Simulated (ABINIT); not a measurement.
**Selenium (P3_121, 3 atoms a cell): making up for missing bands**

Wanted: gap and time of Selenium (P3_121, 3 atoms a cell) with truncated and completed band sums.

Method: PBE and many-body steps on it, plane waves, in ABINIT 10.8.3.

### 1. The starting structure

Symmetry: P3_121, No. 152, trigonal system. The conventional cell has a = 4.366 Å, b = 4.366 Å, c = 4.954 Å, α = 90.00°, β = 90.00°, γ = 120.00°. Se has 2 Se at 2.37 Å nearest.

The cell and positions come from the Crystallography Open Database and are kept as given unless a step says otherwise.

### 2. Empty states on the mesh, 3×3×2 mesh, 163 bands

This step: ABINIT 10.8.3; DFT, PBE, plane waves, norm-conserving pseudopotentials.

The sums over transitions need many empty states on a uniform mesh; this step solves for them.

The input, run.abi:

```
acell 3*1.0 Angstrom
rprim 
  4.366199999998 0.000000000000 0.000000000000
  -2.183099999999 3.781240118002 0.000000000000
  0.000000000000 0.000000000000 4.953600000000
ntypat 1
znucl 34
natom 3
typat 1 1 1
xred 
  0.225400000000 -0.000000000000 0.333333333333
  -0.000000000000 0.225400000000 0.666666666667
  0.774600000000 0.774600000000 0.000000000000
pp_dirpath "pseudos"
pseudos "Se.upf"
ecut 48
ngkpt 3 3 2
nshiftk 1
shiftk 0 0 0
kptopt 1
chksymbreak 0
iscf -2
irdden 1
istwfk *1
nband 163
nbdbuf 14
tolwfr 1e-09
nstep 60
prtvol 0
indata_prefix "in"
outdata_prefix "out"
tmpdata_prefix "tmp"
```

Command:

```bash
$ OMP_NUM_THREADS=1 mpirun -n 4 abinit run.abi > log
```

Numbers of over 12 decimals in the logs are rounded to 6 here.

Log:

```text
.Version 10.8.3 of ABINIT. v10.8.2 released Aug 2026.

 Symmetries : space group P3_1 2 1 (#152); Bravais hP (primitive hexag.)
[... echo of the input left out ...]
== DATASET  1 ==================================================================
-   mpi_nproc: 4, omp_nthreads: 1 (-1 if OMP is not activated)

--- !DatasetInfo
iteration_state: {dtset: 1, }
dimensions: {natom: 3, nkpt: 6, mband: 163, nsppol: 1, nspinor: 1, nspden: 1, mpw: 8799, }
cutoff_energies: {ecut:  48.0, pawecutdg:  -1.0, }
[...]
2.53373    2.53373    2.53474    2.55795    2.60377    2.60404    2.62137    2.62137
   2.66345    2.67866    2.67866    2.68987    2.68987    2.70803    2.70804    2.73225
   2.73230    2.73585    2.77138
 prteigrs : prtvol=0 or 1, do not print more k-points.

== END DATASET(S) ==============================================================
================================================================================

 -outvars: echo values of variables after computation  --------
            nband         163
             nkpt           6
          spgroup         152
 [... the other variables as echoed above ...]

 Calculation completed.
```

Elapsed: 4.2 min, on 4 MPI ranks of Intel Xeon Platinum 8259CL at 2.50GHz (Skylake/Cascade Lake), shared host; peak memory 0.51 GiB.

Numbers from this step:

```
gap                                                           : 1.265 eV
k of the valence top                                          : 0.3333, 0.3333, 0.5
k of the conduction bottom                                    : 0.3333, 0.3333, 0.5
least direct gap                                              : 1.265 eV
k points computed                                             : 6
lowest point of the top converged band, above the valence top : 63.9449 eV
```

On this mesh the gap is 1.265 eV.

The density comes from a self-consistent run that is not shown.

### 3. Screening, 3×3×2 mesh, 149 bands, screening to 152.4 eV

The RPA dielectric matrix is built and inverted for each q.

This step: RPA screening on PBE, plane waves, norm-conserving pseudopotentials.

run.abi: that of step 2 with these lines changed.

```diff
@@ -21,10 +21,11 @@
 chksymbreak 0
-iscf -2
-irdden 1
 istwfk *1
-nband 163
-nbdbuf 14
-tolwfr 1e-09
-nstep 60
-prtvol 0
+occopt 1
+irdwfk 1
+optdriver 3
+nband 149
+ecuteps 5.6
+inclvkb 2
+awtr 1
+symchi 1
 indata_prefix "in"
```

Log:

```text
.Version 10.8.3 of ABINIT. v10.8.2 released Aug 2026.

 Symmetries : space group P3_1 2 1 (#152); Bravais hP (primitive hexag.)
[... echo of the input left out ...]
== DATASET  1 ==================================================================
-   mpi_nproc: 4, omp_nthreads: 1 (-1 if OMP is not activated)

--- !DatasetInfo
iteration_state: {dtset: 1, }
dimensions: {natom: 3, nkpt: 6, mband: 149, nsppol: 1, nspinor: 1, nspden: 1, mpw: 8799, }
cutoff_energies: {ecut:  48.0, pawecutdg:  -1.0, }
electrons: {nelect:   7.20000000E+01, charge:   0.00000000E+00, occopt:   1.00000000E+00, tsmear:   1.00000000E-02, }

 SCREENING: Calculation of the susceptibility and dielectric matrices

 Based on a program developped by R.W. Godby, V. Olevano, G. Onida, and L. Reining.
 Incorporated in ABINIT by V. Olevano, G.-M. Rignanese, and M. Torrent.
.Using double precision arithmetic ; gwpc =  8

[... cell and pseudopotentials left out ...]
--------------------------------------------------------------------------------

 ==== K-mesh for the wavefunctions ====
 Number of points in the irreducible wedge :     6
[... list of points left out ...]
 Together with  6 symmetry operations and time-reversal symmetry
 yields    18 points in the full Brillouin Zone.

 ==== Q-mesh for the screening function ====
 Number of points in the irreducible wedge :     6
[... list of points left out ...]
 Together with  6 symmetry operations and time-reversal symmetry
 yields    18 points in the full Brillouin Zone.

 setmesh: FFT mesh size selected  =    32x   32x   45
          total number of points  =        46080

 vcoul_init : cutoff-mode = AUXILIARY_FUNCTION
 q-points for optical limit:   1
     1)      0.000010    0.000020    0.000030

- screening: taking advantage of time-reversal symmetry
- Maximum band index for partially occupied states nbvw = 36
- Remaining bands to be divided among processors   nbcw = 113
- Number of bands treated by each node ~28

 Number of electrons calculated from density =   72.0000; Expected =   72.0000
 average of density, n =  0.130460
 r_s =    1.2231
 omega_plasma =   34.8413 [eV]

 calculating chi0 at frequencies [eV] :
  1    0.000000E+00    0.000000E+00
  2    0.000000E+00    3.484128E+01

--------------------------------------------------------------------------------
  q-point number  1        q = ( 0.000000, 0.000000, 0.000000) [r.l.u.]
--------------------------------------------------------------------------------
[... chi0 elements left out ...]
 For q-point:  0.000010 0.000020 0.000030
  dielectric constant =  15.6735
  dielectric constant without local fields =  17.8230

  Average fulfillment of the sum rule on Im[epsilon] for q-point    1 :     31.41  [%]
[... wings left out ...]
  q-point number  2        q = ( 0.333333, 0.000000, 0.000000) [r.l.u.]
--------------------------------------------------------------------------------
[... chi0 elements left out ...]
  Average fulfillment of the sum rule on Im[epsilon] for q-point    2 :     33.94  [%]

 [... 4 further q-points ...]
```

Run time: 4.1 min. Hardware: 4 MPI ranks; peak memory 1.7 GiB.

Numbers from this step:

```
ε∞ with local fields, on this mesh, along the program's q direction : 15.67
the same without local fields                                       : 17.82
plasma frequency                                                    : 34.84 eV
plane waves in the screening matrix                                 : 363
```

Local fields lower ε∞ by 12 %. On a Γ-centred mesh this coarse the value itself is usually too large, while a short band sum pulls it down.

### 4. 149 bands

The self-energy is evaluated for the states that the input lists, and the levels follow from it, in one-shot runs by the linearised quasiparticle equation.

This step: G0W0 on PBE, plane waves, norm-conserving pseudopotentials.

run.abi: that of step 3 with these lines changed.

```diff
@@ -24,8 +24,17 @@
 irdwfk 1
-optdriver 3
+optdriver 4
 nband 149
+gwcalctyp 0
+ecutsigx 48
+symsigma 1
+nkptgw 2
+kptgw 
+  0.3333333333 0.3333333333 0.5000000000
+  0.0000000000 0.0000000000 0.0000000000
+bdgw 
+  35 39
+  34 38
 ecuteps 5.6
-inclvkb 2
-awtr 1
-symchi 1
+irdscr 1
+ppmodel 1
 indata_prefix "in"
```

Log:

```text
.Version 10.8.3 of ABINIT. v10.8.2 released Aug 2026.

 Symmetries : space group P3_1 2 1 (#152); Bravais hP (primitive hexag.)
[... echo of the input left out ...]
== DATASET  1 ==================================================================
-   mpi_nproc: 4, omp_nthreads: 1 (-1 if OMP is not activated)

--- !DatasetInfo
iteration_state: {dtset: 1, }
dimensions: {natom: 3, nkpt: 6, mband: 149, nsppol: 1, nspinor: 1, nspden: 1, mpw: 8799, }
cutoff_energies: {ecut:  48.0, pawecutdg:  -1.0, }
electrons: {nelect:   7.20000000E+01, charge:   0.00000000E+00, occopt:   1.00000000E+00, tsmear:   1.00000000E-02, }

 SIGMA: Calculation of the GW corrections

 Based on a program developped by R.W. Godby, V. Olevano, G. Onida, and L. Reining.
 Incorporated in ABINIT by V. Olevano, G.-M. Rignanese, and M. Torrent.
.Using double precision arithmetic ; gwpc =  8

[... cell and pseudopotentials left out ...]
--------------------------------------------------------------------------------

 ==== K-mesh for the wavefunctions ====
 Number of points in the irreducible wedge :     6
[... list of points left out ...]
 Together with  6 symmetry operations and time-reversal symmetry
 yields    18 points in the full Brillouin Zone.

 ==== Q-mesh for screening function ====
 Number of points in the irreducible wedge :     6
[... list of points left out ...]
 Together with  6 symmetry operations and time-reversal symmetry
 yields    18 points in the full Brillouin Zone.

 vcoul_init : cutoff-mode = AUXILIARY_FUNCTION
 q-points for optical limit:   1
     1)      0.000010    0.000020    0.000030
 setmesh: FFT mesh size selected  =    45x   45x   60
          total number of points  =       121500

 Number of electrons calculated from density =   72.0000; Expected =   72.0000
 average of density, n =  0.130460
 r_s =    1.2231
 omega_plasma =   34.8413 [eV]

 === KS Band Gaps ===
  >>>> For spin  1
   Minimum direct gap =   1.2655 [eV], located at k-point      :   0.3333  0.3333  0.5000
   Fundamental gap    =   1.2655 [eV], Top of valence bands at :   0.3333  0.3333  0.5000
                                       Bottom of conduction at :   0.3333  0.3333  0.5000
 SIGMA fundamental parameters:
 PLASMON POLE MODEL  1
 number of plane-waves for SigmaX                 8795
 number of plane-waves for SigmaC and W            363
 number of plane-waves for wavefunctions          8795
 number of bands                                   149
 number of independent spin polarizations            1
 number of spinorial components                      1
 number of k-points in IBZ                           6
 number of q-points in IBZ                           6
 number of symmetry operations                       6
 number of k-points in BZ                           18
 number of q-points in BZ                           18
 number of frequencies for dSigma/dE                 9
 frequency step for dSigma/dE [eV]                0.25
 number of omega for Sigma on real axis              0
 max omega for Sigma on real axis  [eV]           0.00
 zcut for avoiding poles [eV]                     0.10

 EPSILON^-1 parameters (SCR file):
 dimension of the eps^-1 matrix on file            363
 dimension of the eps^-1 matrix used               363
 number of plane-waves for wavefunctions          8795
 number of bands                                   149
 number of q-points in IBZ                           6
 number of frequencies                               2
 number of real frequencies                          1
 number of imag frequencies                          1

 matrix elements of self-energy operator (all in [eV])

 Perturbative Calculation

--- !SelfEnergy_ee
iteration_state: {dtset: 1, }
kpoint     : [   0.333,    0.333,    0.500, ]
spin       : 1
KS_gap     :    1.265
QP_gap     :    1.921
Delta_QP_KS:    0.655
data: !SigmaeeData |
     Band     E0 <VxcDFT>   SigX SigC(E0)      Z dSigC/dE  Sig(E)    E-E0       E
       35   4.063 -14.649 -16.594   1.691   0.782  -0.279 -14.847  -0.198   3.865
       36   4.063 -14.649 -16.594   1.691   0.782  -0.279 -14.847  -0.198   3.865
       37   5.328 -14.104  -9.979  -3.544   0.787  -0.271 -13.647   0.458   5.786
       38   7.001 -14.217  -9.622  -3.861   0.783  -0.277 -13.643   0.575   7.576
       39   7.001 -14.217  -9.622  -3.861   0.783  -0.277 -13.643   0.575   7.576

--- !SelfEnergy_ee
iteration_state: {dtset: 1, }
kpoint     : [   0.000,    0.000,    0.000, ]
spin       : 1
KS_gap     :    2.307
QP_gap     :    3.118
Delta_QP_KS:    0.812
data: !SigmaeeData |
     Band     E0 <VxcDFT>   SigX SigC(E0)      Z dSigC/dE  Sig(E)    E-E0       E
       34   2.238 -13.221 -16.292   2.559   0.768  -0.301 -13.615  -0.394   1.844
       35   2.238 -13.221 -16.292   2.559   0.768  -0.301 -13.615  -0.394   1.844
       36   3.870 -14.182 -16.767   2.207   0.777  -0.287 -14.476  -0.294   3.576
       37   6.177 -14.122  -9.738  -3.724   0.784  -0.276 -13.604   0.517   6.694
       38   6.177 -14.122  -9.738  -3.724   0.784  -0.276 -13.604   0.517   6.694

== END DATASET(S) ==============================================================
================================================================================

 -outvars: echo values of variables after computation  --------
           etotal      0.0000000000E+00
            nband         149
             nkpt           6
          spgroup         152
 [... the other variables as echoed above ...]

 Calculation completed.
```

Wall time 42 s (4 MPI ranks); peak memory 1.3 GiB.

Numbers from this step:

* G0W0 gap on the points computed: 1.921 eV
* starting gap on the mesh: 1.265 eV
* k of the valence top: 0.3333, 0.3333, 0.5
* k of the conduction bottom: 0.3333, 0.3333, 0.5
* Z at the valence top: 0.782
* Z at the conduction bottom: 0.787
* least direct G0W0 gap on the computed points: 1.921 eV

The gap on the mesh goes from 1.27 eV to 1.92 eV, a correction of +0.66 eV.

### 5. Screening, 3×3×2 mesh, 46 bands, screening to 152.4 eV

This step: RPA screening on PBE, plane waves, norm-conserving pseudopotentials.

run.abi: that of step 4 with these lines changed.

```diff
@@ -24,17 +24,8 @@
 irdwfk 1
-optdriver 4
-nband 149
-gwcalctyp 0
-ecutsigx 48
-symsigma 1
-nkptgw 2
-kptgw 
-  0.3333333333 0.3333333333 0.5000000000
-  0.0000000000 0.0000000000 0.0000000000
-bdgw 
-  35 39
-  34 38
+optdriver 3
+nband 46
 ecuteps 5.6
-irdscr 1
-ppmodel 1
+inclvkb 2
+awtr 1
+symchi 1
 indata_prefix "in"
```

Log:

```text
.Version 10.8.3 of ABINIT. v10.8.2 released Aug 2026.

 Symmetries : space group P3_1 2 1 (#152); Bravais hP (primitive hexag.)
[... echo of the input left out ...]
== DATASET  1 ==================================================================
-   mpi_nproc: 4, omp_nthreads: 1 (-1 if OMP is not activated)

--- !DatasetInfo
iteration_state: {dtset: 1, }
dimensions: {natom: 3, nkpt: 6, mband: 46, nsppol: 1, nspinor: 1, nspden: 1, mpw: 8799, }
cutoff_energies: {ecut:  48.0, pawecutdg:  -1.0, }
electrons: {nelect:   7.20000000E+01, charge:   0.00000000E+00, occopt:   1.00000000E+00, tsmear:   1.00000000E-02, }

 SCREENING: Calculation of the susceptibility and dielectric matrices

 Based on a program developped by R.W. Godby, V. Olevano, G. Onida, and L. Reining.
 Incorporated in ABINIT by V. Olevano, G.-M. Rignanese, and M. Torrent.
.Using double precision arithmetic ; gwpc =  8

[... cell and pseudopotentials left out ...]
--------------------------------------------------------------------------------

 ==== K-mesh for the wavefunctions ====
 Number of points in the irreducible wedge :     6
[... list of points left out ...]
 Together with  6 symmetry operations and time-reversal symmetry
 yields    18 points in the full Brillouin Zone.

 ==== Q-mesh for the screening function ====
 Number of points in the irreducible wedge :     6
[... list of points left out ...]
 Together with  6 symmetry operations and time-reversal symmetry
 yields    18 points in the full Brillouin Zone.

 setmesh: FFT mesh size selected  =    32x   32x   45
          total number of points  =        46080

 vcoul_init : cutoff-mode = AUXILIARY_FUNCTION
 q-points for optical limit:   1
     1)      0.000010    0.000020    0.000030

- screening: taking advantage of time-reversal symmetry
- Maximum band index for partially occupied states nbvw = 36
- Remaining bands to be divided among processors   nbcw = 10
- Number of bands treated by each node ~2

 Number of electrons calculated from density =   72.0000; Expected =   72.0000
 average of density, n =  0.130460
 r_s =    1.2231
 omega_plasma =   34.8413 [eV]

 calculating chi0 at frequencies [eV] :
  1    0.000000E+00    0.000000E+00
  2    0.000000E+00    3.484128E+01

--------------------------------------------------------------------------------
  q-point number  1        q = ( 0.000000, 0.000000, 0.000000) [r.l.u.]
--------------------------------------------------------------------------------
[... chi0 elements left out ...]
 For q-point:  0.000010 0.000020 0.000030
  dielectric constant =  15.4507
  dielectric constant without local fields =  17.6728

  Average fulfillment of the sum rule on Im[epsilon] for q-point    1 :      7.00  [%]
[... wings left out ...]
  q-point number  2        q = ( 0.333333, 0.000000, 0.000000) [r.l.u.]
--------------------------------------------------------------------------------
[... chi0 elements left out ...]
  Average fulfillment of the sum rule on Im[epsilon] for q-point    2 :     13.53  [%]

 [... 4 further q-points ...]
```

Wall time 28 s (4 MPI ranks); peak memory 1.1 GiB.

Numbers from this step:

```yaml
eps_infinity_with_local_fields_on_this_mesh_along_the_program_s_q_direction: 15.45
the_same_without_local_fields: 17.67
plasma_frequency: 34.84 eV
plane_waves_in_the_screening_matrix: 363
```

[end of part 1 of 2]

[Paths, hosts, dates, memory and timing lines, banners, echoed tables and standing remarks are left out of the program output.]

[Logs are printed without paths, hosts, clocks, repeated set-up lines and the standing remarks that a program may print on its own settings, such as how far it seeks lower states.]

[Runs of the session that timed out or met a known fault of the program may be left out.]

[Hosts, paths, dates, database ids (printed as entryN), source tags and the programs' standing remarks are cut or masked in the printed files.]

[G0W0 gaps are taken among the corrected bands and points alone; a level outside them can change the order at an edge.]

[Where the unnamed code stands beside ABINIT at settings called matched, ABINIT's density can come from a denser mesh and the files from another edition; pairs whose starting gaps differed by over 0.03 eV were left out, so agreement reads better than it is.]
